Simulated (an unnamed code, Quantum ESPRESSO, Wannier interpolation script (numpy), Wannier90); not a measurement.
**CoO: anisotropy of the anomalous Hall effect**

Aim: see how the Hall vector of CoO follows the direction of the moments.

Main program and level: unnamed code; PBE, plane waves, spinors with spin–orbit coupling; Wannier interpolation.

Report form: the programs' logs are mostly left out.

## (1) Set-up

The structure is cubic, space group Fm-3m (No. 225). The conventional cell has a = 4.263 Å, b = 4.263 Å, c = 4.263 Å, α = 90.00°, β = 90.00°, γ = 90.00°. Nearest to Co lie 6 O at 2.13 Å. O has 6 Co at 2.13 Å nearest. Farther neighbours and most contacts between anions are not listed.

Structure file:

```cif
data_structure
_symmetry_space_group_name_H-M 'Fm-3m'
_symmetry_Int_Tables_number 225
_cell_length_a 4.2630
_cell_length_b 4.2630
_cell_length_c 4.2630
_cell_angle_alpha 90.000
_cell_angle_beta 90.000
_cell_angle_gamma 90.000
_cell_volume 77.47
loop_
_atom_site_label
_atom_site_type_symbol
_atom_site_symmetry_multiplicity
_atom_site_Wyckoff_symbol
_atom_site_fract_x
_atom_site_fract_y
_atom_site_fract_z
_atom_site_occupancy
Co1 Co 4 a 0.00000 0.00000 0.00000 1
O1 O 4 b 0.50000 0.00000 0.00000 1
```

The cell is taken from the Crystallography Open Database. 

## (2) SCF on spinors, the unnamed code

Anomalous and spin Hall currents need spin–orbit coupling here, so the states are spinors from the start. The run fixes the density and the energy scale for the windows of the Wannier step. With the coupling on, the direction of the moments lowers the symmetry and decides which components may be finite. A path through the zone is solved too, as a test for the model.

Starting order: parallel moments, majority spin along (0.00, 0.00, 1.00).

Input file input.yaml:

```yaml
crystal:
  lattice:
    - [0.0, 2.1315, 2.1315]
    - [2.1315, 0.0, 2.1315]
    - [2.1315, 2.1315, 0.0]
  atoms:
    - { symbol: Co, position: [0.0, 0.0, 0.0], spin: 3.0, spin_axis: [0.0, 0.0, 1.0] }
    - { symbol: O, position: [0.5, 0.5, 0.5] }
kpoints:
  mp_grid: { grid: [8, 8, 8] }
  band_path:
    path:
      - [0.0, 0.0, 0.0]
      - [0.5, 0.0, 0.5]
      - [0.625, 0.25, 0.625]
      - [0.375, 0.375, 0.75]
      - [0.0, 0.0, 0.0]
      - [0.5, 0.5, 0.5]
    npoints: 15
scf:
  occupations: { method: fermi_dirac, width: 0.05 }
  n_extra_bands: 7
  max_iter: 120
hamiltonian:
  xc: pbe
  pseudopotentials: { kind: nc_fr }
magnetization:
  noncollinear: true
  spin_orbit: true
basis:
  ecutwfc: 1040.0
output:
  write_bands: true
  eigenvalues: true
checkpoint:
  write: ck
```

The run is started by

```sh
$ dft run input.yaml --threads 2 --pin off --max-ram 6144MiB --backend cpu --events-out ev --progress --plain --runs-dir out
```

Run time: 23 s. Hardware: 2 threads of Arm Neoverse V2, shared host; peak memory 0.45 GiB.

Numbers from this step:

```yaml
fermi_energy: 14.14 eV
magnetization: 2.970 μB
```

The run ends ferromagnetic, in the typed pattern.

The cutoff lies under the one recommended for these potentials, to save time; total energies need not be converged at it.

## (3) The Wannier set

Hall sums need up to millions of k-points, far too many to solve directly. Wannier functions carry the Hamiltonian from a coarse mesh to any point. States in the frozen window are kept exactly on the mesh, and the wide outer window gives the s and p orbitals states to project on.

Trial orbitals: Co 4s, Co 3d, O 2s and O 2p (20 spinor functions). The windows are counted from the Fermi energy of the run before: outer to 13.9 eV above it, frozen to 1.1 eV.

input.yaml, the sections that differ from step 2:

```yaml
kpoints:
  mp_grid: { grid: [8, 8, 8] }
checkpoint:
  read: ck
  post_process_only: true
output:
  wannier:
    kmesh: [6, 6, 6]
    projections:
      - { species: Co, l: s, shell: 4 }
      - { species: Co, l: d, shell: 3 }
      - { species: O, l: s, shell: 2 }
      - { species: O, l: p, shell: 2 }
    seedname: w
    disentanglement: { window: [-6.23, 28.06], frozen_window: [-6.23, 15.22] }
# crystal, scf, hamiltonian, magnetization, basis: as in step 2
```

The job ended after 27 s (2 threads; peak memory 0.74 GiB; 52 s of CPU time).

The run warns that some states missed the solver's threshold; the test on the path below shows whether that reached the model.

The run wrote the overlaps, projections and energies for the next step.

## (4) Sums over the zone

The Berry curvature peaks sharply where spin–orbit coupling splits states near the Fermi energy, so the sum is repeated on finer meshes, and a temperature smooths the occupation step.

A script picks the subspace from the projections, lowers the spread by a short descent, and takes spin and orbital operators from the orthonormalised projections. Pairs of states closer than 0.02 eV are damped in the spin and orbital sums (the key broadening serves the optics alone). Meshes are rounded to multiples of the Wannier mesh, and the results are averaged over the point group, which imposes its zeros and equalities. The tops of the windows are set anew from the energies on the Wannier mesh. Vectors are given as (σ_yz, σ_zx, σ_xy). The axis is that of the majority spin, which the programs print as a positive magnetization (up less down electrons); the magnetic moment of electrons points against their spin, so papers that count along it give the other sign.

Input file berry.in:

```
seed = w
model = projections
fermi_energy = 14.13594
temperature = 200
threads = 2
electrons = 15
moments = 0.000 0.000 2.537  -0.000 -0.000 0.653
meshes = 30 30 30  66 66 66  102 102 102
reduce_mesh = true
outer_window = -6.23 28.00
frozen_window = -6.23 15.47
subspace_iterations = 15
spread_steps = 150
start = atomic
broadening = 0.1
plane = -0.5 -0.0 -0.5  1 0 0  0 0 1
plane_points = 61
node_window = 0.2
node_mesh = 14
tight_binding_limit = true
bands_file = bands.tsv
path = 0 0 0  0.5 0 0.5  0.625 0.25 0.625  0.375 0.375 0.75  0 0 0  0.5 0.5 0.5
check_window = 1.33
```

The run is started by

```sh
$ python berry.py berry.in
```

Elapsed: 64 s, on 2 threads; peak memory 0.36 GiB.

The model follows the run's bands within 1.33 eV of the Fermi energy to 5.3 meV r.m.s. and 47 meV at worst, inside the 50 and 400 meV that were set as limits.

On the meshes from coarse to fine the Hall conductivity along the spin axis at 200 K reads -945, -947 and -945 S/cm. The last step changes it by under 1 %, so at the Fermi energy the sum has settled for this model.

On the meshes from coarse to fine the spin Hall component z:xy at 200 K reads -476, -477 and -476 (hbar/e) S/cm. The last step changes it by under 1 %, so at the Fermi energy the sum has settled for this model.

T = 200 K, mesh [102, 102, 102]; the frozen window ends at +1.3 eV, and values beyond are untested. The anomalous Hall conductivity, xy by shift of the Fermi energy, zero at the neutral filling:

shift of the Fermi energy (eV), anomalous Hall conductivity, xy (S/cm) and a bar from the least value:
```
    -1.50         -3 ########################
    -1.35          8 #########################
    -1.20         -5 ########################
    -1.05         68 ##########################
    -0.95         58 ##########################
    -0.80        -45 #######################
    -0.65        -62 #######################
    -0.50          1 #########################
    -0.35        170 #############################
    -0.20        -76 #######################
    -0.05       -615 #########
     0.00       -946 
     0.05       -954 
     0.20        -56 #######################
     0.35         22 #########################
     0.50         32 #########################
     0.65         44 ##########################
     0.80         56 ##########################
     0.95         71 ##########################
     1.05        211 ##############################
     1.20         54 ##########################
     1.35         33 #########################
     1.50          7 #########################
```

T = 200 K, mesh [102, 102, 102]; the frozen window ends at +1.3 eV, and values beyond are untested. The spin Hall conductivity, z:xy by shift of the Fermi energy, zero at the neutral filling:

shift of the Fermi energy (eV), spin Hall conductivity, z:xy ((hbar/e) S/cm) and a bar from the least value:
```
    -1.50        -28 #########################
    -1.35        -29 #########################
    -1.20        -22 #########################
    -1.05         29 ############################
    -0.95         34 ############################
    -0.80          8 ###########################
    -0.65         -8 ##########################
    -0.50         11 ###########################
    -0.35         62 ##############################
    -0.20         -2 ##########################
    -0.05       -317 #########
     0.00       -476 
     0.05       -482 
     0.20        -35 #########################
     0.35          4 ###########################
     0.50          8 ###########################
     0.65         12 ###########################
     0.80         17 ###########################
     0.95         24 ############################
     1.05         39 #############################
     1.20         12 ###########################
     1.35          2 ###########################
     1.50         -6 ##########################
```

## (5) The state with spin–orbit coupling, the unnamed code

The moments are set along another axis, and the chain is run anew.

Starting order: parallel moments, majority spin along (0.58, 0.58, 0.58).

input.yaml, the sections that differ from step 3:

```yaml
crystal:
  lattice:
    - [0.0, 2.1315, 2.1315]
    - [2.1315, 0.0, 2.1315]
    - [2.1315, 2.1315, 0.0]
  atoms:
    - { symbol: Co, position: [0.0, 0.0, 0.0], spin: 3.0, spin_axis: [0.57735027, 0.57735027, 0.57735027] }
    - { symbol: O, position: [0.5, 0.5, 0.5] }
kpoints:
  mp_grid: { grid: [8, 8, 8] }
  band_path:
    path:
      - [0.0, 0.0, 0.0]
      - [0.5, 0.0, 0.5]
      - [0.625, 0.25, 0.625]
      - [0.375, 0.375, 0.75]
      - [0.0, 0.0, 0.0]
      - [0.5, 0.5, 0.5]
    npoints: 15
output:
  write_bands: true
  eigenvalues: true
checkpoint:
  write: ck
# scf, hamiltonian, magnetization, basis: as in step 3
```

The run is started by

```sh
$ dft run input.yaml --threads 2 --pin off --max-ram 6144MiB --backend cpu --events-out ev --progress --plain --runs-dir out
```

Elapsed: 29 s, on 2 threads; peak memory 0.46 GiB; 57 s of CPU time.

Numbers from this step:

* Fermi energy: 14.14 eV
* magnetization: 2.970 μB

The run ends ferromagnetic, in the typed pattern.

## (6) The Wannier set

The Wannier step is made anew for this run.

Trial orbitals: Co 4s, Co 3d, O 2s and O 2p (20 spinor functions). The windows are counted from the Fermi energy of the run before: outer to 13.9 eV above it, frozen to 1.1 eV.

input.yaml, the sections that differ from step 5:

```yaml
kpoints:
  mp_grid: { grid: [8, 8, 8] }
checkpoint:
  read: ck
  post_process_only: true
output:
  wannier:
    kmesh: [6, 6, 6]
    projections:
      - { species: Co, l: s, shell: 4 }
      - { species: Co, l: d, shell: 3 }
      - { species: O, l: s, shell: 2 }
      - { species: O, l: p, shell: 2 }
    seedname: w
    disentanglement: { window: [-6.23, 28.05], frozen_window: [-6.23, 15.22] }
# crystal, scf, hamiltonian, magnetization, basis: as in step 5
```

Run time: 28 s. Hardware: 2 threads; peak memory 0.74 GiB; 54 s of CPU time.

The run warns that some states missed the solver's threshold; the test on the path below shows whether that reached the model.

The run wrote the overlaps, projections and energies for the next step.

## (7) Berry-phase sums

The script again builds its own model from the overlaps and sums it.

Input file berry.in:

```
seed = w
model = projections
fermi_energy = 14.13594
temperature = 200
threads = 2
electrons = 15
moments = 1.465 1.465 1.465  0.377 0.377 0.377
meshes = 24 24 24  54 54 54  84 84 84
reduce_mesh = true
outer_window = -6.23 27.99
frozen_window = -6.23 15.47
subspace_iterations = 15
spread_steps = 150
start = atomic
broadening = 0.2
plane = -0.5 -0.5 -0.0  1 0 0  0 1 0
plane_points = 61
node_window = 0.2
node_mesh = 14
tight_binding_limit = true
bands_file = bands.tsv
path = 0 0 0  0.5 0 0.5  0.625 0.25 0.625  0.375 0.375 0.75  0 0 0  0.5 0.5 0.5
check_window = 1.33
```

The run is started by

```sh
$ python berry.py berry.in
```

The job ended after 49 s (2 threads; peak memory 0.36 GiB; 86 s of CPU time).

The model follows the run's bands within 1.33 eV of the Fermi energy to 5.3 meV r.m.s. and 47 meV at worst, inside the 50 and 400 meV that were set as limits.

On the meshes from coarse to fine the Hall conductivity along the spin axis at 200 K reads -772, -766 and -755 S/cm. The last step changes it by about 1 %, so at the Fermi energy the sum has settled for this model.

T = 200 K, mesh [84, 84, 84]; the frozen window ends at +1.3 eV, and values beyond are untested. The anomalous Hall conductivity, yz = zx = xy by shift of the Fermi energy, zero at the neutral filling:

| shift of the Fermi energy (eV) | anomalous Hall conductivity, yz = zx = xy (S/cm) |
| --- | --- |
| -1.50 | 4.8 |
| -1.40 | 2.8 |
| -1.35 | -6.2 |
| -1.25 | -7.1 |
| -1.20 | -13.3 |
| -1.10 | 12.5 |
| -1.00 | 54.4 |
| -0.95 | 55.5 |
| -0.85 | 15.7 |
| -0.75 | -6.4 |
| -0.70 | -5.3 |
| -0.60 | -6.1 |
| -0.55 | -3 |
| -0.45 | 11.7 |
| -0.35 | 51.5 |
| -0.30 | 74.9 |
| -0.20 | -118 |
| -0.10 | -137 |
| -0.05 | -261 |
| 0.00 | -436 |
| 0.05 | -532 |
| 0.10 | -473 |
| 0.20 | -25.4 |
| 0.30 | 134 |
| 0.35 | 114 |
| 0.45 | 41.9 |
| 0.55 | 79.1 |
| 0.60 | 96.1 |
| 0.70 | 37.9 |
| 0.75 | 48.7 |
| 0.85 | 65.8 |
| 0.95 | 75.1 |
| 1.00 | 80.5 |
| 1.10 | 112 |
| 1.20 | 53 |
| 1.25 | 70.9 |
| 1.35 | 56.8 |
| 1.40 | 59.8 |
| 1.50 | 23.7 |

## (8) Trends

| run | Hall conductivity along the spin axis (S/cm) | miss along the path near the Fermi energy, r.m.s. (eV) | Hall vector (S/cm) | core-minutes |
| --- | --- | --- | --- | --- |
| spin along (0.00, 0.00, 1.00) | -945 | 0.00533 | (0, 0, -945) | 3.8 |
| spin along (0.58, 0.58, 0.58) | -755 | 0.00535 | (-436, -436, -436) | 3.5 |

## (9) Outcome

| Item | Value |
| --- | --- |
| Hall conductivity along the spin axis, spin along (0.00, 0.00, 1.00) | -945 S/cm |
| Hall conductivity along the spin axis, spin along (0.58, 0.58, 0.58) | -755 S/cm |

**Reading.** The part along the spin axis is -945 and -755 S/cm for the axes in turn, a spread of 20 % of the largest, against a last mesh step of up to 11 S/cm. The free energies of the axes agree within 0.05 meV a cell, too close to name an easy axis. Only the intrinsic part is computed; wherever there are carriers, scattering adds side-jump and skew parts of either sign. The typed magnetic state was kept; it was not shown to be the lowest, and a real sample may order otherwise. Without a Hubbard U, semilocal functionals describe the d shells of such compounds poorly.

[Logs and program files are shortened in this print: banners, set-up blocks, solver, clock and traceback lines can be left out without a mark of their own.]

[Logs are printed without paths, hosts, clocks, repeated set-up lines and the standing remarks that a program may print on its own settings, such as how far it seeks lower states.]

[Hosts, paths, dates, database ids (printed as entryN), source tags and the programs' standing remarks are cut or masked in the printed files.]

[Where a cell is said to come from a database of computed structures, the database is the Materials Project.]

[Lattice constants of own cells that a recipe calls measured were typed without a cited source.]

[This study's Quantum ESPRESSO runs used version 7.5.]
